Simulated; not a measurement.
# Calculated records

```
Fe3Ge: spectral function in the small cell's zone
1.0
     3.66050    0.00000    0.00000
     0.00000    3.66050    0.00000
     0.00000    0.00000    3.66050
Ge Fe
1 3
Direct
  0.00000 0.00000 0.00000
  0.50000 0.00000 0.50000
  0.50000 0.50000 0.00000
  0.00000 0.50000 0.50000
# method: DFT, r2SCAN, plane-wave PAW, default files, scalar-relativistic
# program: unnamed code
# settings: cutoff 500 eV, 10×10×10 k-mesh, Fermi-Dirac occupations, smearing width 0.05 eV, collinear spin, photon energies (21.2, 150, 1486.7, 5950, 9251.7) eV, gaussian fwhm 0.2 eV, lorentzian fwhm at zero 0.05 eV, sample temperature 20 K, light unpolarised, analyser angle 45 deg from the beam (unpolarised) or the polarisation (linear), emission gaussian fwhm 0.5 eV, DOS k mesh 14×14×14, DOS method tetrahedron, spectral half width 0.2 eV, supercell matrix ([-1, 1, 1], [1, -1, 1], [1, 1, -1]), paw, starting moments 0 3 3 3 μB
# cost: 1 run, 18 s in all on 4 threads of Intel Xeon Platinum 8488C (Sapphire Rapids), shared host (the runs of this entry)
# notes: The run is spin-polarised, with a total moment of 7.82 μB a cell (absolute 8.70). The program’s warnings: moment headroom below auto and stability check not made. At 1486.7 eV the valence spectrum has its highest listed peaks within 13 eV at 1.5 eV (Fe 3d), 1.9 eV (Fe 3d), 2.9 eV (Fe 3d), 3.5 eV (Fe 3d) and 4.2 eV (Fe 3d), and the deeper Ge 3d line at 25.4 eV is higher still (without the spin–orbit splitting that a measurement shows). r²SCAN tends to overstate moments in itinerant metals.
# least gap of the main run, on its meshes and path: under 0.05 eV or none
# weight of the stored levels near the edges (6 eV each way at most) held by levels of under half a state: 50 %, in 19.9 levels a point
# strongest listed peak within 13 eV of the zero, at 1486.7 eV: 2.9 eV binding, mostly Fe 3d
# strongest listed peak within 13 eV of the zero, at 21.2 eV: 2.9 eV binding, mostly Fe 3d
# Fe 3d centre of the filled part: -2.99 eV (6.8 states an atom)
```

[Logs are printed without paths, hosts, clocks, repeated set-up lines and the standing remarks that a program may print on its own settings, such as how far it seeks lower states.]

[Hosts, paths, dates, database ids (printed as entryN), source tags and the programs' standing remarks are cut or masked in the printed files.]

[Maps of the electrostatic potential energy from the program leave out the sawtooth potential of an applied field or a dipole correction, so their vacuum need not be flat; work functions include it.]
